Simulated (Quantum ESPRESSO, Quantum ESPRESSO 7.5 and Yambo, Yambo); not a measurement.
# PbO (P4/nmm): G0W0 with and without spin-orbit coupling

Aim: spinor G0W0 for PbO (P4/nmm) beside the scalar-relativistic result.

Method: PBE and many-body steps on it, plane waves, in Quantum ESPRESSO 7.5 and Yambo 5.3.0.

The database entry behind the starting cell differs from later determinations by our own check (c about 1 % long), so it need not match the best structure at ambient conditions.

**1. Starting point**

Symmetry: P4/nmm, No. 129, tetragonal system. The conventional cell has a = 3.960 Å, b = 3.960 Å, c = 5.070 Å, α = 90.00°, β = 90.00°, γ = 90.00°. Nearest to Pb lie 4 O at 2.32 Å. Nearest to O lie 4 Pb at 2.32 Å. Farther neighbours and most contacts between anions are not listed.

The cell and positions come from the Crystallography Open Database and are kept as given unless a step says otherwise. Spin-orbit coupling is left out unless a step names it.

**2. Empty states on the mesh, 4×4×2 mesh, 163 bands**

This step: Quantum ESPRESSO 7.5; DFT, PBE, plane waves, norm-conserving pseudopotentials.

The sums over transitions need many empty states on a uniform mesh; this step solves for them.

File pw.in:

```
&control
  calculation = 'nscf'
  prefix = 'x'
  outdir = 'o'
  pseudo_dir = 'pseudo'
/
&system
  ibrav = 0
  nat = 4
  ntyp = 2
  ecutwfc = 76.0
  nbnd = 163
  force_symmorphic = .true.
/
&electrons
  conv_thr = 1e-9
  electron_maxstep = 80
  diago_full_acc = .true.
  diago_thr_init = 5e-6
/
ATOMIC_SPECIES
  Pb 207.2 Pb.upf
  O 15.999 O.upf
CELL_PARAMETERS angstrom
  3.9600000000 0.0000000000 0.0000000000
  0.0000000000 3.9600000000 0.0000000000
  0.0000000000 0.0000000000 5.0700000000
ATOMIC_POSITIONS crystal
  Pb 0.0000000000 0.5000000000 0.2385140000
  Pb 0.5000000000 0.0000000000 0.7614860000
  O 0.0000000000 0.0000000000 0.0000000000
  O 0.5000000000 0.5000000000 0.0000000000
K_POINTS automatic
  4 4 2 0 0 0
```

Started as:

```
> OMP_NUM_THREADS=1 mpirun -n 8 pw.x -nk 4 -in pw.in > pw.out
```

What it wrote:

```text
Program PWSCF v.7.5 starts

     This program is part of the open-source Quantum ESPRESSO suite
     for quantum simulation of materials; please cite
         "P. Giannozzi et al., J. Phys.:Condens. Matter 21 395502 (2009);
         "P. Giannozzi et al., J. Phys.:Condens. Matter 29 465901 (2017);
         "P. Giannozzi et al., J. Chem. Phys. 152 154105 (2020);
     in publications or presentations arising from this work. More details at

     Atomic positions and unit cell read from directory:
     o/x.save/

     Message from routine setup:
[...]
44.5791  45.4382  45.7789  46.5083  46.5506  46.8208  47.3082  47.4017
     [... 9 further rows ...]
    80.4210  81.1964  81.2223  81.3879  82.3387  82.6145  83.4185  84.2399
    84.6215  85.2540  85.4120

          k = 0.0000 0.2500-0.3905 (  6018 PWs)   bands (ev):

     [... further k-points ...]

     highest occupied, lowest unoccupied level (ev):    10.4904   11.6307

     XML data file, pseudopotentials, collected wavefunctions

=------------------------------------------------------------------------------=
   JOB DONE.
=------------------------------------------------------------------------------=
```

Elapsed: 13 s, on 8 MPI ranks of Arm Neoverse V2, shared host; peak memory 0.73 GiB; 1.8 min of CPU time.

This step gave:

```yaml
gap: 1.140 eV
k_of_the_valence_top: 0, 0, 0
k_of_the_conduction_bottom: -0.5, -0.5, 0
least_direct_gap: 2.140 eV
k_points_computed: 12
lowest_point_of_the_top_converged_band_above_the_valence_top: 73.0601 eV
```

On this mesh the gap is 1.140 eV.

The density comes from a self-consistent run that is not shown.

**3. Conversion and set-up**

This step: Yambo 5.3.0; conversion and set-up on PBE, plane waves, norm-conserving pseudopotentials.

The states are converted to the many-body program's format and the q mesh is built.

Started as:

```
> (cd o/x.save; p2y > p2y.log; mv SAVE ../..); yambo > setup.log
```

What it wrote:

```text
 Yambo, version 5.3.0

 [02] CORE Variables Setup
 =========================

  [02.01] Unit cells
  ==================

  Cell kind             :  Unknown
  Atoms in the cell     :  Pb  O
  number of Pb atoms    :  2
  number of O  atoms    :  2

  List of atomic masses
  Mass of Pb    :  207.2000
  Mass of O     :  15.99900

  List of atomic coordinates    : [cc]
  Pb1       :  0.000000  3.741658  2.285182  order 1
  Pb2       :  3.741658  0.000000  7.295730  order 2
  O1       :  0.000000  0.000000  0.000000  order 3
  O2       :  3.741658  3.741658  0.000000  order 4

[...]
K/Q-points units:
 rlu = crystal or reduced units; cc = cartesian coordinates; iku = interal k-units

 Q [ 1]         [rlu]:  0.000000  0.000000  0.000000
 Q [ 2]         [rlu]:  0.000000  0.000000 -0.500000
 Q [ 3]         [rlu]:  0.000000  0.250000  0.000000
[...]
Q [ 8]         [rlu]:  0.250000  0.250000 -0.500000
 Q [ 9]         [rlu]:  0.250000 -0.500000  0.000000
 Q [10]         [rlu]:  0.250000 -0.500000 -0.500000
 Q [11]         [rlu]: -0.500000 -0.500000  0.000000
 Q [12]         [rlu]: -0.500000 -0.500000 -0.500000

  [03.01] X indexes
  =================

   [03.01.01] Sigma indexes
   ========================

 [06] Game Over & Game summary
```

**4. Scalar-relativistic**

Now the one-shot GW correction: screening in the RPA, then the self-energy of the levels asked for.

This step: G0W0 on PBE, plane waves, norm-conserving pseudopotentials.

File gw1.in:

```
HF_and_locXC
gw0
dyson
ppa
em1d
rim_cut
RandQpts= 1000000
RandGvec= 1 RL
EXXRLvcs= 76 Ry
VXCRLvcs= 304 Ry
Chimod= "HARTREE"
% BndsRnXp
 1 | 163 |
%
NGsBlkXp= 11.5 Ry
% LongDrXp
 1 | 1 | 1 |
%
% GbndRnge
 1 | 163 |
%
DysSolver= "n"
ExtendOut
PPAPntXp= 27.21138 eV
% QPkrange
 1 | 1 | 27 | 30 |
 11 | 11 | 27 | 30 |
%
```

Started as:

```
> OMP_NUM_THREADS=1 mpirun -n 8 yambo -F gw1.in -J gw1 -C gw1 > gw1.log
```

What it wrote:

```text
 Yambo, version 5.3.0

 [02] CORE Variables Setup
 =========================

  [... cell, symmetries and grids as in the set-up ...]

  [02.05] Energies & Occupations
  ==============================

  [X] === General ===
  [X] Electronic Temperature                        :  0.000000  0.000000 [eV K]
  [X] Bosonic    Temperature                        :  0.000000  0.000000 [eV K]
  [X] Finite Temperature mode                       : no
  [X] El. density                                   :  0.70435E+24 [cm-3]
  [X] Fermi Level                                   :  10.49037 [eV]

  [X] === Gaps and Widths ===
  [X] Conduction Band Min                           :  1.140335 [eV]
  [X] Valence Band Max                              :  0.000000 [eV]
  [X] Filled Bands                                  :  28
  [X] Empty Bands                                   :   29  163
  [X] Direct Gap                                    :  2.139708 [eV]
  [X] Direct Gap localized at k                     :  11
  [X] Indirect Gap                                  :  1.140335 [eV]
  [X] Indirect Gap between kpts                     :   1  11
  [X] Last valence band width                       :  1.733892 [eV]
  [X] 1st conduction band width                     :  2.397837 [eV]

 [03] Transferred momenta grid and indexing
 ==========================================

 IBZ Q-points                                      :  12
 BZ  Q-points                                      :   32

 K/Q-points units:
 rlu = crystal or reduced units; cc = cartesian coordinates; iku = interal k-units

 Q [ 1]         [rlu]:  0.000000  0.000000  0.000000
 Q [ 2]         [rlu]:  0.000000  0.000000 -0.500000
 Q [ 3]         [rlu]:  0.000000  0.250000  0.000000
 Q [ 4]         [rlu]:  0.000000  0.250000 -0.500000
 Q [ 5]         [rlu]:  0.000000 -0.500000  0.000000
 Q [ 6]         [rlu]:  0.000000 -0.500000 -0.500000
 Q [ 7]         [rlu]:  0.250000  0.250000  0.000000
 Q [ 8]         [rlu]:  0.250000  0.250000 -0.500000
 Q [ 9]         [rlu]:  0.250000 -0.500000  0.000000
 Q [10]         [rlu]:  0.250000 -0.500000 -0.500000
 Q [11]         [rlu]: -0.500000 -0.500000  0.000000
 Q [12]         [rlu]: -0.500000 -0.500000 -0.500000

 [04] Coloumb potential Random Integration (RIM)
 ===============================================

  [04.01] RIM initialization
  ==========================

  * Diagonal components only detected *

  8 x (sBL volume)        :  0.115581 [a.u.]
  sBZ random points       :  1000000
  Points outside the sBZ  :   7992674
  RL volume               :  0.462322 [a.u.]
  Integrated volume       :  0.462746 [a.u.]

  [04.02] RIM integrals
  =====================

  Gamma point sphere radius             :  0.088358 [a.u.]
  Points outside the sphere             :   799859
  [Int_sBZ(q=0) 1/q^2]*(Vol_sBZ)^(-1/3) =:  7.508321
                                 should be <:  7.795600

  Summary of Coulomb integrals for non-metallic bands |Q|[au] RIM/Bare

  Q [1] 0.100000E-4 0.963149 * Q [3] 0.209906 0.939180
  Q [7] 0.296853 0.985912 * Q [2] 0.327901 1.190425
  Q [4] 0.389333 1.098551 * Q [5] 0.419813 0.988250
  Q [8] 0.442313 1.058096 * Q [9] 0.469365 0.992508
  Q [6] 0.532693 1.023701 * Q [10] 0.572558 1.017510
  Q [11] 0.593705 0.996346 * Q [12] 0.678237 1.008321

 [05] Dipoles
 ============

  [05.01] Setup: observables and procedures
  =========================================

  [WARNING] [x,Vnl] slows the Dipoles computation. To neglect it rename the ns.kb_pp file

 [06] Dynamic Dielectric Matrix (PPA)
 ====================================

 [SLK-Inversion]  Pools        :  2
 [SLK-Inversion]  BLACS grid   :  2  2

 [WR./gw1//ndb.pp]---------------------------------------------------------------
  Brillouin Zone Q/K grids (IBZ/BZ)                :   12   32   12   32
  RL vectors                                       :   7421 [WF]
  Coulomb cutoff potential                         : none
  Electronic Temperature                           :  0.000000 [K]
  Bosonic    Temperature                           :  0.000000 [K]
  PPA    diel. fun.  energies                      : Perdew, Burke & Ernzerhof(X)+Perdew, Burke & Ernzerhof(C)
  wavefunctions                                    : Perdew, Burke & Ernzerhof(X)+Perdew, Burke & Ernzerhof(C)
  Global Gauge                                     : length
  X matrix size                                    :   379
  X band range                                     :    1  163
  X e/h energy range                               : -1.000000 -1.000000 [eV]
  X Time ordering                                  : R
  X Hxc Kernel                                     : HARTREE
  X Drude frequency                                :  0.000000  0.000000
  X poles                                          :  100.0000 [o/o]
  RL vectors in the sum                            :   7421
  [r,Vnl] included                                 : yes
  Field direction                                  :  0.577350E-5  0.577350E-5  0.577350E-5
  BZ energy Double Grid                            : no
  BZ energy DbGd points                            : 0
  BZ Q point size factor                           : -1.000000
  X Optical Averaged directions                    : none

 [07] Local Exchange-Correlation + Non-Local Fock
 ================================================

 [VXC] Plane waves :   48109
 [EXS] Plane waves :   6039

 QP @ state[ 1 ] K range:  1  1
 QP @ state[ 1 ] b range:  27  30
 QP @ state[ 2 ] K range:  11  11
 QP @ state[ 2 ] b range:  27  30

 [xc] Functional : Perdew, Burke & Ernzerhof(X)+Perdew, Burke & Ernzerhof(C)
 [xc] LIBXC used to calculate xc functional
  PP Number of Atomic Species                      :  2
  NLCC RL compoments                               :   48109
  PP Number of Atomic Species                      :  2
  NLCC RL compoments                               :   48109

 [xc] E_xc :  -38.90203 [Ha]
      E_xc :  -77.80406 [Ry]

  Local XC kind (lXC) : Perdew, Burke & Ernzerhof(X)+Perdew, Burke & Ernzerhof(C)
  Non-Local XC kind (nlXC) : Hartree-Fock

  Corrections @ K [1] :  [eV]
 <27|nlXC|27> = -24.38339  0.52307E-17 <27|lXC|27> = -19.64458  0.000000
 <28|nlXC|28> = -20.42661  0.12743E-16 <28|lXC|28> = -18.04754 -0.18882E-15
 <29|nlXC|29> = -8.474804 -0.83468E-18 <29|lXC|29> = -12.42385 -0.94408E-16
 <30|nlXC|30> = -6.816524 -0.32220E-17 <30|lXC|30> = -11.34141  0.000000

  Corrections @ K [11] :  [eV]
 <27|nlXC|27> = -24.98333  0.29297E-17 <27|lXC|27> = -20.40857  0.47204E-16
 <28|nlXC|28> = -24.98346 -0.38630E-17 <28|lXC|28> = -20.40857  0.000000
 <29|nlXC|29> = -6.808500 -0.12604E-17 <29|lXC|29> = -10.08601 -0.90352E-17
 <30|nlXC|30> = -6.808504  0.11006E-17 <30|lXC|30> = -10.08602  0.20652E-16

 [08] Dyson equation: Newton solver
 ==================================

  [08.01] G0W0 (W PPA)
  ====================

  [  GW  ] Bands range     :    1  163
  [GW/PPA] G damping       :  0.100000 [eV]

  QP @ state[ 1 ] K range:  1  1
  QP @ state[ 1 ] b range:  27  30
  QP @ state[ 2 ] K range:  11  11
  QP @ state[ 2 ] b range:  27  30

   Sc/G bands                                       :    1  163
   Sc/G damping                                     :  0.100000 ev
   Sc bands terminator                              : no
   Sx RL components                                 :   6039

   QP @ state[ 1 ] K range                          :  1  1
   QP @ state[ 1 ] b range                          :  27  30
   QP @ state[ 2 ] K range                          :  11  11
   QP @ state[ 2 ] b range                          :  27  30
   GF energies kind                                 : Perdew, Burke & Ernzerhof(X)+Perdew, Burke & Ernzerhof(C)
   GF WF`s kind                                     : Perdew, Burke & Ernzerhof(X)+Perdew, Burke & Ernzerhof(C)
   Xs energies kind                                 : Perdew, Burke & Ernzerhof(X)+Perdew, Burke & Ernzerhof(C)
   Xs WF`s kind                                     : Perdew, Burke & Ernzerhof(X)+Perdew, Burke & Ernzerhof(C)

 [11] Game Over & Game summary
```

This step gave:

- G0W0 gap on the points computed: 1.229 eV
- starting gap on the mesh: 1.140 eV
- k of the valence top: 0, 0, 0
- k of the conduction bottom: -0.5, -0.5, 0
- least direct G0W0 gap on the computed points: 2.111 eV
- Z at the valence top: 0.7884
- Z at the conduction bottom: 0.8360

The gap on the mesh goes from 1.14 eV to 1.23 eV, a correction of +0.09 eV.

**5. Empty states on the mesh, 4×4×2 mesh, 326 bands**

This step: Quantum ESPRESSO 7.5; DFT, PBE with spin-orbit coupling, plane waves, norm-conserving pseudopotentials.

pw.in, as its differences from that of step 2:

```diff
@@ -11,4 +11,6 @@
   ecutwfc = 76.0
-  nbnd = 163
+  nbnd = 326
   force_symmorphic = .true.
+  noncolin = .true.
+  lspinorb = .true.
 /
```

Started as:

```
> OMP_NUM_THREADS=1 mpirun -n 8 pw.x -nk 4 -in pw.in > pw.out
```

What it wrote:

```text
[banner, memory and clock lines left out]
Program PWSCF v.7.5 starts

     Atomic positions and unit cell read from directory:
     o/x.save/

     Message from routine setup:
     using ibrav=0 with symmetry is DISCOURAGED, use correct ibrav instead

     bravais-lattice index     =            0
     lattice parameter (alat)  =       7.4833  a.u.
     unit-cell volume          =     536.5311 (a.u.)^3
     number of atoms/cell      =            4
     number of atomic types    =            2
     number of electrons       =        56.00
[...]
85.9090  85.9090  85.9496  85.9496  86.2990  86.2990

          k = 0.0000 0.2500 0.0000 (  6009 PWs)   bands (ev):

  -127.7786-127.7786-127.7786-127.7786 -86.2164 -86.2164 -86.2163 -86.2163
[...]
22.2979  22.2979  22.7585  22.7585  23.1588  23.1588  24.7265  24.7265
     [... 29 further rows ...]
    82.2009  82.2009  82.3450  82.3450  82.8437  82.8437  83.9352  83.9352
    84.2578  84.2578  84.9888  84.9888  85.1561  85.1561

          k = 0.0000 0.2500-0.3905 (  6018 PWs)   bands (ev):

     [... further k-points ...]

     highest occupied, lowest unoccupied level (ev):    10.4527   11.5575

     XML data file, pseudopotentials, collected wavefunctions
```

Run time: 81 s. Hardware: 8 MPI ranks; peak memory 1.8 GiB; 11 min of CPU time.

This step gave:

- gap: 1.105 eV
- k of the valence top: 0, 0, 0
- k of the conduction bottom: -0.5, -0.5, 0
- least direct gap: 2.180 eV
- k points computed: 12
- lowest point of the top converged band, above the valence top: 73.0400 eV

On this mesh the gap is 1.105 eV.

The density comes from a self-consistent run that is not shown, made with spin-orbit coupling and fully relativistic files.

(Continued in part 2 of 2.)

[Paths, hosts, dates, memory and timing lines, banners, echoed tables and standing remarks are left out of the program output.]

[Logs are printed without paths, hosts, clocks, repeated set-up lines and the standing remarks that a program may print on its own settings, such as how far it seeks lower states.]

[Runs of the session that timed out or met a known fault of the program may be left out.]

[Hosts, paths, dates, database ids (printed as entryN), source tags and the programs' standing remarks are cut or masked in the printed files.]
